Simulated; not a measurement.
# ZrSiS: optical spectrum from first principles

Aim: the dielectric function of ZrSiS, and the optical constants that follow from it.

Program: an electronic-structure code. Level of theory: DFT, PBEsol, plane-wave PAW, default files, scalar-relativistic, independent-particle optical response without local fields. Results are calculated unless marked as measured.

### 1. The starting structure

The structure is tetragonal, space group P4/nmm (No. 129). The conventional cell has a = 3.544 Å, b = 3.544 Å, c = 8.055 Å, α = 90.00°, β = 90.00°, γ = 90.00°. Nearest to Zr lie 5 S at 2.65 to 2.82 Å and 4 Si at 2.82 Å. S has 5 Zr at 2.65 to 2.82 Å nearest. Si has 4 Si at 2.51 Å and 4 Zr at 2.82 Å nearest. Farther neighbours and most contacts between anions are not listed.

### 2. Ground state and bands

First the ground state: is it a metal or has it a gap?

This step: DFT, PBEsol, plane-wave PAW, default files, scalar-relativistic, ground state.

Input file input.yaml:

```yaml
crystal:
  lattice:
    - [3.544, 0.0, 0.0]
    - [0.0, 3.544, 0.0]
    - [0.0, 0.0, 8.055]
  atoms:
    - { symbol: Zr, position: [0.5, 0.0, 0.7275] }
    - { symbol: Zr, position: [0.0, 0.5, 0.2725] }
    - { symbol: S, position: [0.5, 0.0, 0.378] }
    - { symbol: S, position: [0.0, 0.5, 0.622] }
    - { symbol: Si, position: [0.5, 0.5, 0.0] }
    - { symbol: Si, position: [0.0, 0.0, 0.0] }
kpoints:
  mp_grid: { grid: [6, 6, 3] }
  band_path:
    path:
      - [[0.0, 0.0, 0.0], [0.0, 0.5, 0.0], [0.5, 0.5, 0.0], [0.0, 0.0, 0.0], [0.0, 0.0, 0.5], [0.0, 0.5, 0.5], [0.5, 0.5, 0.5], [0.0, 0.0, 0.5]]
      - [[0.0, 0.5, 0.0], [0.0, 0.5, 0.5]]
      - [[0.5, 0.5, 0.0], [0.5, 0.5, 0.5]]
    npoints: 7
scf:
  occupations: { method: fermi_dirac, width: 0.05 }
  n_extra_bands: 10
hamiltonian:
  xc: pbesol
  pseudopotentials: { kind: paw }
output:
  forces: true
  stress: true
  populations: true
  write_bands: true
  write_density: true
  write_potential: true
  elf: true
  volumetric_format: npy
```

The run is started by

```sh
$ dft run input.yaml --threads 4 --pin off --max-ram 8192MiB --backend cpu --events-out ev --progress --plain --runs-dir out
```

Numbers of over 12 decimals in the logs are rounded to 6 here.

Output:

```text
scf.n_extra_bands = 10 over 22 filled bands (N_el = 44.0): the run solves 32 bands
Engine: dft, aarch64-unknown-linux-gnu
Pseudopotentials: kind: paw
Pseudopotential: Zr, paw, valence charge 12, recommended cutoff 420 eV (normal), Zr.paw
Pseudopotential: S, paw, valence charge 6, recommended cutoff 420 eV (normal), S.paw
Pseudopotential: Si, paw, valence charge 4, recommended cutoff 420 eV (normal), Si.paw
Functional definition: PBEsol
  exchange = pbesol_x
  correlation = pbesol_c
Crystal: 6 atoms, lattice volume = 101.170 Å³
Basis set: ecut = 420 eV, 1959 PW (Γ), exchange–correlation on 48×48×108 points (8 copies of the dense FFT grid, shifted against one another)
Bands: 32, of which v1, the nominal top of the filled ones, is band 22 counted from 1 (21 counted from 0)
Symmetry: 16 space group operations
Space group: P4/nmm (ITA 129), of the structure as read, at distance tolerance 4.7e-5 Å
k-points: 20 of 108
Non-local potential: Zr, projectors of the file, l = 0: 3, l = 1: 2, l = 2: 2, l = 3: 2
Non-local potential: S, projectors of the file, l = 0: 2, l = 1: 2, l = 2: 2
Non-local potential: Si, projectors of the file, l = 0: 2, l = 1: 2, l = 2: 2
PAW form: soft (Blöchl's): semilocal exchange-correlation on the pseudo side does not see the compensation charge
PAW frozen core: Zr, regenerated for the run's functional, and the local potential with it (the file was generated under x = pbe(κ = 0.804, μ = 0.219515), c = pbe(β = 0.066725))
PAW frozen core: S, regenerated for the run's functional, and the local potential with it (the file was generated under x = pbe(κ = 0.804, μ = 0.219515), c = pbe(β = 0.066725))
PAW frozen core: Si, regenerated for the run's functional, and the local potential with it (the file was generated under x = pbe(κ = 0.804, μ = 0.219515), c = pbe(β = 0.066725))
PAW one-centre angular grid: Zr, 590 points (default); XC on 64 Gauss nodes
PAW one-centre angular grid: S, 110 points (default); XC on 64 Gauss nodes
PAW one-centre angular grid: Si, 110 points (default); XC on 64 Gauss nodes
Initial density: superposition of atomic densities (neutral atoms: chi_scale 0, normalization atom), corrected by the library's trained network
Initial wavefunctions: pseudopotential atomic-orbital guess
Functional: x = pbesol(κ = 0.804, μ = 0.123457), c = pbesol(β = 0.046)
SCF iter   1: F=—  HF=-11278.097314 eV  |F-HF|=—  |Δ(HF+E_count)|=         —  Δρ=5.55e-3  dr2=4.46e-2  ethr=1.77e-3  ⟨swp⟩=6.0  Hψ=2990  notcnv=0  defer=5
preconditioner: auto → Resta (q_TF=auto, 2.375 Å⁻¹)  ε∞=6.4  [insulator: Δε(μ)=0.214 eV  Ē_g=8.417 eV  σ=0.050 eV  W_gap=0.78  n_scr=26 (ndim 8)  ℏωp=19.5 eV  f_vac=0.000  D(μ)=0.75/eV (n_scr^D=2)  ε∞_Penn≈6.4]
SCF iter   2: F=—  HF=-11278.092460 eV  |F-HF|=—  |Δ(HF+E_count)|=   4.85e-3  Δρ=3.00e-3  dr2=1.13e-2  ethr=1.01e-4  ⟨swp⟩=1.2  Hψ=811  notcnv=0  defer=16
SCF iter   3: F=—  HF=-11278.091298 eV  |F-HF|=—  |Δ(HF+E_count)|=   1.16e-3  Δρ=3.65e-4  dr2=1.62e-4  ethr=2.56e-5  ⟨swp⟩=2.0  Hψ=818  notcnv=0  defer=16
SCF iter   4: F=—  HF=-11278.091286 eV  |F-HF|=—  |Δ(HF+E_count)|=   1.18e-5  Δρ=7.33e-5  dr2=3.86e-6  ethr=3.69e-7  ⟨swp⟩=2.3  Hψ=883  notcnv=0  defer=16
SCF iter   5: F=—  HF=-11278.091444 eV  |F-HF|=—  |Δ(HF+E_count)|=   1.58e-4  Δρ=1.14e-5  dr2=1.98e-7  ethr=8.78e-9  ⟨swp⟩=2.1  Hψ=941  notcnv=0  defer=16
SCF iter   6: F=-11278.091444 eV  HF=-11278.091444 eV  |F-HF|=2.82e-10  |Δ(HF+E_count)|=   6.00e-9  Δρ=1.51e-6  dr2=2.03e-9  ethr=2.27e-10  ⟨swp⟩=11.5  Hψ=3981  notcnv=0
SCF 1 converged in 6 iterations: F = -11278.091444 eV  dr2 = 2.03e-9
  greatest PAW one-centre occupation: 0.996 electrons in one spin orbital (limit 2), on the Zr atom at site 1 (counted from 0), in its partial waves of l = 0
NSCF: frozen V_eff on 66 k-points
SCF converged after 6 iterations
Free energy (F): -11278.091444 eV
Harris-Foulkes:  -11278.091444 eV  (|F-HF|=2.82e-10)
Internal energy: -11278.084913 eV  (E = F + TS)
E sigma→0 (E₀):  -11278.088179 eV
Entropy (-TS):   -0.006530 eV (-1.088 meV/atom)
Fermi energy:    12.691151 eV
--- Per-component energies (eV) ---
  E_band       = -129.010552
  E_kinetic    = 968.441906
  E_local      = -1611.881828  (includes V_loc(G=0)·N_el)
  E_nonlocal   = 269.107069
  E_hartree    = 539.908892
  E_xc         = -628.798751
  E_vxc        = -657.472311  (∫ρ·V_xc dr)
  E_paw        = -7965.698871  (= ΣΔE_a)
  E_vpaw       = -177.023466  (= ΣTr[D̂ρ^β])
  E_aug_tail   = 0.000061  (compensation charges beyond the density's cutoff)
  E_ewald      = -2849.681852
  E_core_change = 0.518461  (= ΣΔE_core)
  E_smearing   = -0.006530  (= −TS)
  E_closure    = 0.000000  (closes the sum)
  Σ components = -11278.091444   (vs F -11278.091444, Δ=0.00e0)
--- Forces (eV/Å), atoms counted from 1 ---
  atom   1  Zr     0.00000000     0.00000000     0.24664135
  atom   2  Zr     0.00000000     0.00000000    -0.24664135
  atom   3  S      0.00000000     0.00000000     0.05113641
  atom   4  S      0.00000000     0.00000000    -0.05113641
  atom   5  Si     0.00000000     0.00000000    -0.00000000
  atom   6  Si     0.00000000     0.00000000    -0.00000000
  max |Σ_I F_I| component: 1.73e-18 eV/Å
--- Stress (GPa, compression-positive) ---
       -2.231054       0.000000       0.000000
        0.000000      -2.231054       0.000000
        0.000000       0.000000      -2.697440
  P = ⅓ Tr σ = -2.3865 GPa (-23.865 kbar)
--- Band table (eV; the first three rows and the last of 20) ---
  k-point 0: bands = [... 18 lower, 10.4410, 10.5677, 10.5677, 11.5187, 12.9894, 13.4384, 13.9297, 13.9576, ... 6 higher]
  k-point 1: bands = [... 18 lower, 10.2324, 10.4586, 10.6132, 10.6132, 13.5032, 13.7689, 13.9714, 14.1121, ... 6 higher]
  k-point 2: bands = [... 18 lower, 10.3575, 10.9988, 11.2295, 11.6352, 13.3316, 13.4290, 13.4710, 14.2892, ... 6 higher]
  k-point 19: bands = [... 18 lower, 8.8951, 8.8951, 10.5189, 10.5189, 14.2402, 14.2402, 15.6053, 15.6053, ... 6 higher]
--- Löwdin populations: 6 sites ---
  site symbol       q [e]
     0     Zr     11.5441
     1     Zr     11.5441
     2      S      6.2236
     3      S      6.2236
     4     Si      4.0888
     5     Si      4.0888
  spilling = 0.006522 (of n_electrons = 44.000000)
```

The job ended after 2.5 s (4 threads of Arm Neoverse V1, shared host; peak memory 0.43 GiB; 9.2 s of CPU time).

Read-outs, printed or worked out from the files:

```
free energy         : -11278.0914 eV
Fermi energy        : 12.69 eV
electrons           : 44
symmetry operations : 16
pressure            : -2.387 GPa
volume              : 101.2 Å³
gap on the path     : 0 eV
```

There are states at the Fermi level within the smearing, so the occupations stay smeared and the carriers get a Drude term. The cell is left with a pressure of -2.4 GPa and forces up to 0.25 eV/Å, as it stands unrelaxed at this level.

The electronic bands at the labelled points (eV, zero at the Fermi level; # counts the bands kept):

```
          point     #9    #10    #11    #12   #13   #14   #15   #16
              Γ  -2.25  -2.12  -2.12  -1.17  0.30  0.75  1.24  1.27
0.43 of the way  -2.21  -1.40  -1.34  -1.04  0.63  0.75  0.79  1.70
              X  -1.82  -1.82  -0.57  -0.57  0.78  0.78  2.20  2.20
0.57 of the way  -3.74  -3.74  -2.08  -2.08  1.81  1.81  2.70  2.70
              M  -3.80  -3.80  -2.17  -2.17  2.86  2.86  2.93  2.93
0.57 of the way  -3.39  -1.42  -1.40  -0.12  0.20  1.59  1.75  1.81
              Γ  -2.25  -2.12  -2.12  -1.17  0.30  0.75  1.24  1.27
0.43 of the way  -2.35  -2.10  -2.10  -1.67  0.50  0.91  1.26  1.34
              Z  -2.60  -2.54  -2.07  -2.07  1.20  1.29  1.30  1.41
0.57 of the way  -2.69  -1.81  -1.23  -0.28  0.22  0.44  1.30  1.88
              R  -1.98  -1.98  -0.33  -0.33  0.86  0.86  1.82  1.82
0.57 of the way  -3.28  -3.28  -2.27  -2.27  1.06  1.06  2.60  2.60
              A  -3.66  -3.66  -2.17  -2.17  1.24  1.24  2.93  2.93
0.57 of the way  -2.85  -2.67  -1.76  -0.53  0.66  1.70  1.86  2.05
              Z  -2.60  -2.54  -2.07  -2.07  1.20  1.29  1.30  1.41
      jump to X  -1.82  -1.82  -0.57  -0.57  0.78  0.78  2.20  2.20
0.57 of the way  -1.92  -1.92  -0.43  -0.43  0.81  0.81  2.11  2.11
              R  -1.98  -1.98  -0.33  -0.33  0.86  0.86  1.82  1.82
      jump to M  -3.80  -3.80  -2.17  -2.17  2.86  2.86  2.93  2.93
0.43 of the way  -3.80  -3.80  -2.17  -2.17  2.07  2.07  2.89  2.89
              A  -3.66  -3.66  -2.17  -2.17  1.24  1.24  2.93  2.93
```

Valence density in the ac plane at fractional y = 0.000, with atoms of Zr and S and Si within 0.2 Å of it. It is the smooth field of the valence electrons, not physical close to the nuclei.

Ten even steps from '_' (0.1 e/Å³) to '@' (3.9 e/Å³), each cell a mean:
```
____________________________
____________________________
____________________________
__________....::....________
________::==**##**==..______
______..==%%@@@@@@##--______
______..++@@@@%%@@%%--..____
________--**@@@@%%**::______
________..::====--::________
______________..____________
____________________________
____________......__________
________....::::::..________
________..::::::::::..______
______..::::..__..::::..____
______..::::::..::::::..____
________..::::::::::..______
____________......__________
____________________________
____________________________
____________________________
____________________________
____________________________
____________________________
```
Atoms in or near the plane, at fractional coordinates: Zr at (0.50, 0.73), S at (0.50, 0.38), Si at (0.00, 0.00).

Electrostatic potential energy in the ac plane at fractional y = 0.000, with atoms of Zr and S and Si within 0.2 Å of it. With pseudopotentials it is smooth inside the atoms' cores, unlike the true potential.

Values in eV, 24 rows by 14 columns, each cell a mean:
```
-50 -43 -27  -4   8  12  14  14  14  12   6 -10 -31 -45
-26 -20  -7   5  10  12  13  13  13  12   9   2 -10 -22
  2   4   7   9  10   9   8   8   8  10  10   9   6   3
 12  12  11   9   5   0  -6  -9  -5   1   6  10  11  12
 14  13  10   4  -8 -24 -38 -42 -36 -21  -4   6  11  13
 13  12   8  -1 -23 -45 -54 -55 -54 -42 -16   2   9  12
 13  12   7  -3 -27 -49 -55 -55 -55 -47 -20   0   8  12
 13  12   9   1 -15 -36 -49 -52 -48 -33 -10   4  10  13
 14  13  11   7  -1 -11 -21 -25 -19  -9   2   8  12  14
 15  14  13  11   8   5   2   1   3   6   9  12  14  15
 15  15  15  14  13  11  10  10  11  12  13  14  15  15
 16  16  15  14  13  11   8   7   9  11  13  15  15  16
 16  15  15  13   7  -1 -10 -13  -8   0   9  13  15  15
 15  15  13   9  -5 -21 -26 -24 -26 -19   0  11  14  15
 14  14  12   6 -13 -26 -20 -15 -22 -26  -8   9  13  14
 14  14  12   7  -8 -24 -24 -22 -25 -22  -3   9  13  14
 13  13  13  11   4  -8 -19 -22 -17  -6   6  12  13  13
 13  14  14  13  12  10   6   5   7  10  13  14  14  13
 14  14  14  15  15  14  14  14  14  14  15  15  14  14
 13  13  14  15  15  15  15  15  15  15  15  15  14  13
  8   9  11  13  14  15  16  16  15  15  14  12  11   9
-14  -9   0   8  12  14  15  15  15  14  11   6  -2 -10
-42 -36 -20  -1   9  13  14  15  14  12   7  -5 -24 -38
-55 -49 -34  -8   7  12  14  14  14  11   5 -14 -37 -51
```
Atoms in or near the plane, at fractional coordinates: Zr at (0.50, 0.73), S at (0.50, 0.38), Si at (0.00, 0.00).

(Continued in part 2 of 2.)

[Logs are printed without paths, hosts, clocks, repeated set-up lines and the standing remarks that a program may print on its own settings, such as how far it seeks lower states.]

[Hosts, paths, dates, database ids (printed as entryN), source tags and the programs' standing remarks are cut or masked in the printed files.]
